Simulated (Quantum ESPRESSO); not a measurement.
# CaF2 (Fluorite): zone-centre phonons

Which modes does CaF2 (Fluorite) have at the zone centre?

Method: DFT LDA, scalar-relativistic, plane waves, PseudoDojo norm-conserving pseudopotentials, in Quantum ESPRESSO 7.5.

The experiments to compare with:

For CaF2, fluorite (Bridgman-grown crystal machined into a cylinder, 15 K), “Microwave characterisation of CaF2 at cryogenic temperatures using a dielectric resonator technique” (2012, arxiv:1209.0110) gives, by TE011 dielectric resonator: static dielectric constant (real relative permittivity at 29.25 GHz, 15 K) 6.483 ± 0.026 [Microwave value at 29.25 GHz; abstract gives 6.484 at 15 K; uncertainty dominated by …].

This is a report of a sequence of runs, with most program output left out.

### 1. The starting structure

Symmetry: Fm-3m, No. 225, cubic system. The conventional cell has a = 5.462 Å, b = 5.462 Å, c = 5.462 Å, α = 90.00°, β = 90.00°, γ = 90.00°. Nearest to Ca lie 8 F at 2.37 Å. Nearest to F lie 4 Ca at 2.37 Å. Farther neighbours and most contacts between anions are not listed.

### 2. A first look

A cheap run with smearing and empty bands tells whether the crystal has a gap, which decides between fixed occupations and smearing later on.

File probe.in:

```
 &control
    calculation='scf',
    prefix='x',
    outdir='./tmp',
    pseudo_dir='./pseudo',
    tprnfor=.true.,
    tstress=.true.,
    verbosity='high',
 /
 &system
    ibrav=0,
    nat=3,
    ntyp=2,
    ecutwfc=92.0,
    occupations='smearing',
    smearing='gaussian',
    degauss=0.01,
 /
 &electrons
    conv_thr=1.0d-07,
    mixing_beta=0.7,
    electron_maxstep=100,
 /
ATOMIC_SPECIES
 Ca     40.0780  Ca.upf
 F      18.9984  F.upf
CELL_PARAMETERS angstrom
    -2.731000000    0.000000000    2.731000000
     0.000000000    2.731000000    2.731000000
    -2.731000000    2.731000000    0.000000000
ATOMIC_POSITIONS crystal
 Ca     0.000000000   0.000000000   0.000000000
 F      0.750000000   0.750000000   0.750000000
 F      0.250000000   0.250000000   0.250000000
K_POINTS automatic
 6 6 6 0 0 0
```

The run is started by

```
$ OMP_NUM_THREADS=1 mpirun -n 4 pw.x -nk 4 -in probe.in > probe.out
```

Elapsed: 5.7 s, on 4 MPI ranks of Arm Neoverse V1, shared host; 22 s of CPU time.

This step gave:

```yaml
volume_per_atom: 13.58 Å³
pressure: -6.742 GPa
gap_on_the_k_mesh: 6.947 eV
```

A gap of 6.9 eV opens on this mesh, so the crystal is taken as an insulator; the start stands at -6.7 GPa.

### 3. Relaxing the cell and atoms

The relaxation runs at a cutoff a fifth above that of the response, since stress converges more slowly with the basis than frequencies do. Forces and stress are brought to rest with tight thresholds.

File relax.in:

```
 &control
    calculation='vc-relax',
    prefix='x',
    outdir='./tmp',
    pseudo_dir='./pseudo',
    tprnfor=.true.,
    tstress=.true.,
    forc_conv_thr=2.0d-05,
    etot_conv_thr=1.0d-07,
    nstep=40,
 /
 &system
    ibrav=0,
    nat=3,
    ntyp=2,
    ecutwfc=110,
    occupations='fixed',
    nbnd=14,
 /
 &electrons
    conv_thr=1.0d-11,
    mixing_beta=0.7,
    electron_maxstep=100,
 /
 &ions
 /
 &cell
    press_conv_thr=0.2,
 /
ATOMIC_SPECIES
 Ca     40.0780  Ca.upf
 F      18.9984  F.upf
CELL_PARAMETERS angstrom
    -2.731000000    0.000000000    2.731000000
     0.000000000    2.731000000    2.731000000
    -2.731000000    2.731000000    0.000000000
ATOMIC_POSITIONS crystal
 Ca     0.000000000   0.000000000   0.000000000
 F      0.750000000   0.750000000   0.750000000
 F      0.250000000   0.250000000   0.250000000
K_POINTS automatic
 6 6 6 0 0 0
```

The run is started by

```
$ OMP_NUM_THREADS=1 mpirun -n 4 pw.x -nk 4 -in relax.in > relax.out
```

Run time: 43 s. Hardware: 4 MPI ranks.

The steps of the relaxation:

```csv
step,energy less that of the first step (eV),largest force (eV/Å),pressure (GPa),volume (Å³)
1,0.0000,0.0000,-6.70,40.74
2,-0.0466,0.0000,-4.08,39.36
3,-0.0688,0.0000,0.72,37.39
4,-0.0694,0.0000,-0.06,37.67
5,-0.0694,0.0000,0.00,37.65
6,-0.0694,0.0000,0.00,37.65
7,-0.0693,0.0000,0.00,37.65
```

```
conventional cell, symmetrised  before  after  change
                         a (Å)   5.462  5.320  -2.6 %
                         b (Å)   5.462  5.320  -2.6 %
                         c (Å)   5.462  5.320  -2.6 %
              volume (Å³/atom)   13.58  12.55  -7.6 %
```

The relaxed structure:

```
CELL_PARAMETERS angstrom
-2.66021 0.00000 2.66021
0.00000 2.66021 2.66021
-2.66021 2.66021 0.00000
ATOMIC_POSITIONS crystal
Ca 0.00000 0.00000 0.00000
F 0.75000 0.75000 0.75000
F 0.25000 0.25000 0.25000
```

The last row of the table of steps is pw.x's closing run on a basis chosen anew for the final cell, so its energy can jump.

This step gave:

```yaml
volume_per_atom: 12.55 Å³
pressure: 0.002 GPa
gap_on_the_k_mesh: 7.427 eV
```

The volume changes by -7.6 % from the cell with which this run began.

### 4. Ground state

The response is built on this ground state, so it is converged far tighter than an energy would need. With a gap, occupations are fixed, which also allows the response to an electric field.

File scf.in:

```
 &control
    calculation='scf',
    prefix='x',
    outdir='./tmp',
    pseudo_dir='./pseudo',
    tprnfor=.true.,
    tstress=.true.,
 /
 &system
    ibrav=0,
    nat=3,
    ntyp=2,
    ecutwfc=92.0,
    occupations='fixed',
    nbnd=14,
 /
 &electrons
    conv_thr=1.0d-12,
    mixing_beta=0.7,
    electron_maxstep=100,
 /
ATOMIC_SPECIES
 Ca     40.0780  Ca.upf
 F      18.9984  F.upf
CELL_PARAMETERS angstrom
    -2.660214922    0.000000000    2.660214922
     0.000000000    2.660214922    2.660214922
    -2.660214922    2.660214922    0.000000000
ATOMIC_POSITIONS crystal
 Ca     0.000000000   0.000000000   0.000000000
 F      0.750000000   0.750000000   0.750000000
 F      0.250000000   0.250000000   0.250000000
K_POINTS automatic
 8 8 8 0 0 0
```

The run is started by

```
$ OMP_NUM_THREADS=1 mpirun -n 4 pw.x -nk 4 -in scf.in > scf.out
```

Wall time 14 s (4 MPI ranks); 56 s of CPU time.

This step gave:

```yaml
pressure: -0.009 GPa
```

The cell stands at -0.009 GPa, close enough for phonons.

### 5. Zone-centre response

At q = 0 one unit cell holds all displacements; symmetry groups them into irreducible representations that are solved one by one. The response to a field gives ε∞ and the Born charges, which polar modes need.

File ph.in:

```
phonons
 &inputph
    prefix='x',
    outdir='./tmp',
    fildyn='g.dyn',
    tr2_ph=1.0d-18,
    epsil=.true.,
 /
0.000000000000 0.000000000000 0.000000000000
```

The run is started by

```
$ OMP_NUM_THREADS=1 mpirun -n 4 ph.x -nk 4 -in ph.in > ph.out
```

Elapsed: 4.6 min, on 4 MPI ranks.

Numbers from this step:

* miss of the charge sum rule: 2.10e-4 e
* largest acoustic frequency at the zone centre before the sum rule: -2.78 cm⁻¹
* highest optical zone-centre mode (no LO-TO term): 339.6 cm⁻¹
* lowest optical zone-centre mode: 278.8 cm⁻¹
* mean high-frequency dielectric constant: 2.365
* largest Born charge in size (third of the trace): 2.382 e

Born charge (rows field, columns displacement), before the sum rule (e), principal values of the symmetric part by kind of site:

| atom | atoms with these values | low | middle | high | mean |
| --- | --- | --- | --- | --- | --- |
| Ca1 | 1 | 2.38 | 2.38 | 2.38 | 2.38 |
| F2 | 2 | -1.19 | -1.19 | -1.19 | -1.19 |

In full for F2:

```
-1.19  0.00  0.00
 0.00 -1.19  0.00
 0.00  0.00 -1.19
```

High-frequency dielectric tensor:

```
2.36 0.00 0.00
0.00 2.36 0.00
0.00 0.00 2.36
```

The acoustic modes at Γ come out as far as 2.8 cm⁻¹ from zero, where they should vanish, a small numerical error; the Born charges miss their sum rule by 2.1e-4 e, which is good.

### 6. Zone-centre analysis

A rigid shift of the crystal must cost nothing, but grids and finite bases break this; the acoustic sum rule is imposed before the matrix is diagonalised again. With Born charges the intensities follow, and the static dielectric tensor.

File dynmat.in:

```
 &input
    fildyn='g.dyn',
    asr='simple',
    fileig='dynmat.eig',
    lperm=.true.,
 /
```

The run is started by

```
$ dynmat.x -in dynmat.in > dynmat.out
```

Wall time 0.46 s (1 thread).

Numbers from this step:

```
mean static dielectric constant : 7.255
```

Unit eigenvectors of the mass-weighted matrix after the sum rule; no LO-TO term. The modes at Γ (shares of kinetic energy by element, %):

```
mode  frequency (cm⁻¹)  symmetry  Ca %  F %
   1               0.0  acoustic    51   49
   2               0.0  acoustic    51   49
   3               0.0  acoustic    51   49
   4             278.8       T1u    49   51
   5             278.8       T1u    49   51
   6             278.8       T1u    49   51
   7             339.6       T2g     0  100
   8             339.6       T2g     0  100
   9             339.6       T2g     0  100
```

Displacements in mode 4 (278.8 cm⁻¹), the largest set to 1:
```
Ca1  0.95  0.03  0.35
F2  -1.00 -0.03 -0.37
F3  -1.00 -0.03 -0.37
```

Displacements in mode 9 (339.6 cm⁻¹), the largest set to 1:
```
Ca1  0.00  0.00  0.00
F2   1.00 -0.42  0.00
F3  -1.00  0.42  0.00
```

Degenerate modes summed, no LO-TO term. Infrared lines, with heights relative to the strongest:

| position (cm⁻¹) | lines merged | label | IR intensity, relative |
| --- | --- | --- | --- |
| 279 | 3 | T1u | 100 |
| 340 | 3 | T2g | 0.0 |

Static dielectric tensor (ions relaxed, fixed cell):

```
7.25 0.00 0.00
0.00 7.25 0.00
0.00 0.00 7.25
```

The rule moves no optical mode by more than 0.1 cm⁻¹.

### 7. The LO-TO splitting (1 0 0)

A longitudinal polar mode sets up a macroscopic field that stiffens it; the term hangs on the direction from which q goes to zero.

File dynmat.in:

```
 &input
    fildyn='g.dyn',
    asr='simple',
    fileig='dynmat.eig',
    q(1)=1.0,
    q(2)=0.0,
    q(3)=0.0,
 /
```

The run is started by

```
$ dynmat.x -in dynmat.in > dynmat.out
```

Elapsed: 0.46 s, on 1 thread.

Numbers from this step:

- highest mode moved by the LO-TO term: 488.4 cm⁻¹

Zone-centre frequencies as printed; negative means imaginary. Modes:

```
mode  frequency (cm⁻¹)
   1                 0
   2                 0
   3                 0
   4             278.8
   5             278.8
   6             339.6
   7             339.6
   8             339.6
   9             488.4
```

The field moves one mode, from 279 to 488 cm⁻¹; the others stay.

### 8. What came out

```yaml
space_group_after_relaxation: Fm-3m
volume_per_atom: 12.6 Å³
gap_on_the_k_mesh: 7.43 eV
highest_optical_zone_centre_mode_no_lo_to_term: 339.6 cm⁻¹
lowest_optical_zone_centre_mode: 278.8 cm⁻¹
highest_mode_moved_by_the_lo_to_term: 488.4 cm⁻¹
mean_high_frequency_dielectric_constant: 2.36
largest_born_charge_in_size_third_of_the_trace: 2.38 e
mean_static_dielectric_constant: 7.25
imaginary_optical_modes_at_the_zone_centre_no_q_mesh_in_this_session: none
```

At the LDA level the optical modes of CaF2 (Fluorite) at the zone centre (no LO-TO term) run from 279 to 340 cm⁻¹. Along the directions run, the highest mode that the macroscopic field moves lies at 488 cm⁻¹. Lattice motion raises the mean dielectric constant from 2.365 to 7.255. The Born charge of Ca is 2.382 e against a formal charge of +2, somewhat above it. Of the 6 optical modes, 3 are infrared active alone and 3 are Raman active alone; inversion symmetry keeps the two sets apart. These are harmonic frequencies at zero temperature: anharmonic shifts and linewidths and thermal expansion are left out.

Computed beside measured:

| quantity | measured | LDA PseudoDojo norm-conserving, Quantum ESPRESSO |
| --- | --- | --- |
| static dielectric constant (mean of the tensor) | 6.483 | 7.25 (+11.9 %) |

Measured values from arxiv:1209.0110 (2012).

Verdict: The static dielectric constant is off by +11.9 %: fair agreement. The grades are ours: good and fair within 10 and 25 % for the static dielectric constant. Zero-point motion and thermal expansion (measured at up to 15 K) are not in the computed static dielectric constant.

[Host names and launcher messages were left out of these logs when they were recorded.]

[Logs are printed without paths, hosts, clocks, repeated set-up lines and the standing remarks that a program may print on its own settings, such as how far it seeks lower states.]

[Hosts, paths, dates, database ids (printed as entryN), source tags and the programs' standing remarks are cut or masked in the printed files.]
